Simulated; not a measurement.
# Ga_i (4-fold void) (+3) in a 54-atom cell of GaN (F-43m), part 2 of 2

Wanted: the geometry of Ga_i (4-fold void) at charge +3 in GaN (F-43m), and the states that it brings. We take a cell of 54 host atoms with 1 Ga put in.

Plane-wave PAW DFT, r2SCAN and HSE06; relaxation and single points of a defect supercell at fixed charge in a uniform background.

So far: The structure; Relaxing the atoms, r2SCAN.

## 3. Single point

Level of this step: plane-wave PAW DFT, r2SCAN; single point of a supercell at fixed charge in a uniform background; PAW set soft_1.

This run also reports how far each state near the gap is spread.

Input file qp3.semi/input.yaml:

```yaml
crystal:
  checkpoint: "../qp3.relax.run"
  host: checkpoint
total_charge: 3
basis:
  ecutwfc: 500
  xc_grid: 2
hamiltonian:
  xc: r2scan
  pseudopotentials: { kind: paw, paw: { folder: soft_1 } }
kpoints:
  mp_grid: { grid: [2, 2, 2], shift: [0.5, 0.5, 0.5] }
scf:
  occupations: { method: fixed }
  max_iter: 60
output:
  forces: true
  charged_corrections:
    epsilon: 6.0
    static_epsilon: 10.56
    defect_position: [0.166667, 0.833333, 0.833333]
  eigenvalues: true
  eigenstates: { localisation: true }
checkpoint:
  read: "../qp3.relax.run"
  write: "../qp3.semi.run"
  compress: false
  write_wavefunctions: false
  write_every: 100000
```

Launch:

```console
$ dft run input.yaml --threads 32 --pin off --max-ram 84787MiB --backend cuda --events-out ev --progress --plain --runs-dir out --max-vram 78GiB
```

Numbers of over 12 decimals in the logs are rounded to 6 here.

Output:

```text
[...]
crystal.checkpoint: the structure is that of <dir>, a `relax` run, at its step 5: its result, under r2scan at a charge of 3 e; 55 atoms read, 0 with a starting moment; crystal.structure_sha256 for this input is
[...]
device memory: the entry about to start is reckoned to put 11.0 GiB on a device that reports 182.5 GiB free (of which the cap on the GPU budget leaves the run 78.0 GiB)
GPU FFT provider: cuFFT
GPU libraries: cuBLAS 13.8.1, cuFFT 12.4.0, cuSOLVER 12.3.2
GPU matrix products: emulated (plane waves: as basis.precision tells), large ones in fixed point in workspaces of 1.00 GiB
Crystal: 55 atoms, lattice volume = 614.353 Å³
Basis set: ecut = 500 eV, 15593 PW (Γ), exchange–correlation on 144×144×144 points (8 copies of the dense FFT grid, shifted against one another)
Bands: 303, of which v1, the nominal top of the filled ones, is band 248 counted from 1 (247 counted from 0)
Symmetry: 1 space group operations
[...]
k-points: 4 of 8 (time reversal used)
[...]
GPU buffer pool allocated for 373248 grid points (all kernels)
GPU transforms: local potential and band sums: pruned to the plane-wave sphere, on 72×72×72
[...]
SCF iter   1: F=—  HF=-116581.436183 eV  |Δ(HF+E_count)|=         —  Δρ=1.70e-6  dr2=1.83e-8  dr2_τ=2.72e-10  Hψ=2991
[...]
SCF iter   2: F=-116581.436183 eV  HF=-116581.436183 eV  |Δ(HF+E_count)|=   4.87e-9  Δρ=1.14e-6  dr2=8.09e-9  dr2_τ=1.23e-10  Hψ=2228
SCF 1 converged in 2 iterations: F = -116581.436183 eV  dr2 = 8.09e-9
[...]
SCF converged after 2 iterations
Free energy (F): -116581.436183 eV
[...]
Internal energy: -116581.436183 eV  (E = F + TS)
E sigma→0 (E₀):  -116581.436183 eV
Fermi energy:    9.711323 eV
[...]
--- Forces (eV/Å), atoms counted from 1 ---
  atom   1  Ga     0.00703213     0.00535011    -0.00171345
  atom   2  N     -0.00592030    -0.00152640     0.00131101
  [... 2 atoms left out ...]
  atom   5  Ga    -0.00551397    -0.00304428     0.00050056
  atom   6  N     -0.00699312     0.00975671    -0.00734972
  [... 49 more lines of this table ...]
  max |Σ_I F_I| component: 1.25e-3 eV/Å
--- Charged-cell corrections in eV (Makov–Payne, q = +3.000 e, ε = 6.000 of the electrons, 10.560 with the ions) ---
[...]
E_corr1          = +3.669272  (monopole, q²α_M/2εL)
  F Makov-Payne    = n/a  (the rows are of the electrons' constant alone; dft place-levels tells what screens the charge)
[...]
--- Band table (eV) ---
[...]
```

Run time: 2 s. Hardware: 1 × NVIDIA GB200 with 32 threads of Arm Neoverse V2, shared host; peak memory 1.6 GiB; 14 s of CPU time.

From eigenstates.tsv, first k-point; energies on the run's zero. The participation number counts the atoms that a state is spread over, of 55; bands count from 0.

```tsv
spin	band	energy (eV)	occupation	participation	largest share on	share
both	242	9.023	2.00	28.6	N16	0.05
both	243	9.038	2.00	21.6	N46	0.13
both	244	9.239	2.00	34.4	N46	0.06
both	245	9.239	2.00	34.4	N46	0.06
both	246	9.711	2.00	29.9	N44	0.07
both	247	9.711	2.00	29.9	N28	0.07
both	248	12.400	0.00	46.4	Ga55	0.04
both	249	13.852	0.00	30.7	Ga55	0.09
both	250	14.132	0.00	39.4	Ga31	0.06
both	251	14.133	0.00	39.4	Ga23	0.06
both	252	14.174	0.00	30.1	N18	0.10
```

Under r2SCAN at the first k-point of a 2×2×2 shifted mesh, the highest filled state is spread over 30 of 55 atoms, and the lowest empty one, 2.69 eV above it, is spread over 46 of 55 atoms.

## 4. Levels and charges at this geometry, HSE06

Exact exchange opens the gap and lessens the self-interaction that spreads bound carriers; this run is a single point, since a relaxation would cost many times more. This run also reports how far each state near the gap is spread.

qp3.hybm/input.yaml, as its differences from qp3.semi/input.yaml of step 3:

```diff
@@ -5,6 +5,6 @@
 basis:
-  ecutwfc: 500
+  ecutwfc: 420
   xc_grid: 2
 hamiltonian:
-  xc: r2scan
+  xc: hse06
   pseudopotentials: { kind: paw, paw: { folder: soft_1 } }
@@ -24,4 +24,3 @@
 checkpoint:
-  read: "../qp3.relax.run"
-  write: "../qp3.semi.run"
+  write: "../qp3.hybm.run"
   compress: false
```

Output:

```text
[...]
davidson cushion auto → on  (no smearing: the cushion is to keep the highest requested band from converging to the state above it; pin scf.eigensolver.cushion to override)
[...]
Crystal: 55 atoms, lattice volume = 614.353 Å³
Basis set: ecut = 420 eV, 12039 PW (Γ), exchange–correlation on 128×128×128 points (8 copies of the dense FFT grid, shifted against one another)
Bands: 303, of which v1, the nominal top of the filled ones, is band 248 counted from 1 (247 counted from 0)
Symmetry: 1 space group operations
[...]
k-points: 4 of 8 (time reversal used)
[...]
SCF iter   1: F=—  HF=-116369.253320 eV  |Δ(HF+E_count)|=         —  Δρ=1.33e-1  dr2=8.11e1  Hψ=3611
[...]
SCF iter   2: F=—  HF=-116349.154669 eV  |Δ(HF+E_count)|=    2.01e1  Δρ=6.24e-2  dr2=1.52e1  Hψ=3200
[...]
hybrid outer 2: dexx = +1.655e-5 eV, tail = 5.53e-7 eV, Δε = 4.91e-3 eV (about 1.33e-4 eV left of the loop's levels), ΔF = 6.87e-3 eV/Å (tail 9.65e-4)
hybrid SCF converged: 2 outer / 13 inner (+8 warm-up), last move |dexx| = 1.66e-5 eV, tail = 5.53e-7 eV
Stability not checked: this state was not tested for a lower state beside it, because the functional holds exact exchange (a hybrid, or Hartree-Fock), whose exchange loop this test does not read (fock_operator; see scf.lower_state_search)
Free energy (F): -116359.029686 eV
[...]
Internal energy: -116359.029686 eV  (E = F + TS)
E sigma→0 (E₀):  -116359.029686 eV
Fermi energy:    9.148713 eV
[...]
--- Forces (eV/Å), atoms counted from 1 ---
  atom   1  Ga     0.02684512     0.00572190    -0.00148802
  atom   2  N     -0.01829759    -0.02873780    -0.02574634
  [... 2 atoms left out ...]
  atom   5  Ga    -0.00594248    -0.02309722     0.00016226
  atom   6  N     -0.09039287     0.09333264    -0.09091136
  [... 49 more lines of this table ...]
  max |Σ_I F_I| component: 4.79e-5 eV/Å
[...]
E_corr1          = +3.669272  (monopole, q²α_M/2εL)
[...]
--- Band table (eV) ---
[...]
```

The job ended after 18 s (1 × NVIDIA GB200 with 32 threads; peak memory 3.5 GiB).

Under HSE06 at a 2×2×2 shifted mesh the largest force component on this structure is 0.09 eV/Å.

Under HSE06 at the first k-point of a 2×2×2 shifted mesh, the highest filled state is spread over 30 of 55 atoms, and the lowest empty one, 3.51 eV above it, is spread over 47 of 55 atoms.

From the caveats of place-levels on the HSE06 run of this state at a 2×2×2 shifted mesh, each cut to its opening words:

- charge +3: how wide its charge is, is not read beside other atoms or cores, and a band state would take no correction
- charge +3: its alignment with the host at atomic sites is doubtful: the mean over the far sites moves by -0.1356 eV from their farther parts to their nearer, more than [...]

## 5. Outcome

| Property | Result |
| --- | --- |
| charge | +3 |
| total moment | none, the run has no spin polarisation |
| energy gained in the first finished relaxation of this state as set up | 6.55 eV, from the start as set up |
| largest displacement from the places given at the start (r2SCAN) | 0.24 Å |
| neighbours of Ga55 (r2SCAN) | N 1.91, N 1.91, N 1.91, N 1.91, Ga 2.49, Ga 2.49, Ga 2.49, Ga 2.49, Ga 2.49, Ga 2.49 Å |
| correction by place-levels, image charge and alignment (HSE06) | 3.11 eV |
| highest filled state at the first k-point (r2SCAN, 2×2×2 shifted mesh) | spread over 30 of 55 atoms |
| lowest empty state at the first k-point (r2SCAN, 2×2×2 shifted mesh) | 2.69 eV above it, spread over 46 of 55 atoms |
| highest filled state at the first k-point (HSE06, 2×2×2 shifted mesh) | spread over 30 of 55 atoms |
| lowest empty state at the first k-point (HSE06, 2×2×2 shifted mesh) | 3.51 eV above it, spread over 47 of 55 atoms |

At charge +3 the cell relaxes by 6.55 eV from its start (a figure that depends in part on that start) in its first finished relaxation; after the last one (r2SCAN) atoms stand up to 0.24 Å from the places given at the start; at the first k-point (r2SCAN, 2×2×2 shifted mesh) the highest filled state is spread over 30 of 55 atoms and the lowest empty one lies 2.69 eV above it. place-levels (HSE06) holds charge +3 at 0 μB, and puts (+3/+2) at 2.93 eV above the valence top, with a gap of 3.00 eV. The energy fell by 6.546 eV from the randomly displaced start; against the sites as typed, Ga35 ends farthest off, by 0.24 Å, once the mean shift is taken out. What this leaves open (r2SCAN results): r2SCAN makes the gap too small and tends to spread out bound carriers.

[Logs are printed without paths, hosts, clocks, repeated set-up lines and the standing remarks that a program may print on its own settings, such as how far it seeks lower states.]

[Hosts, paths, dates, database ids (printed as entryN), source tags and the programs' standing remarks are cut or masked in the printed files.]

[A defect's name tells the site on which it was built; relaxed atoms can leave that site.]

[For some hosts the program warned that the k-mesh of the response run may be too coarse for force constants and the static dielectric constant; such warnings are not shown here.]
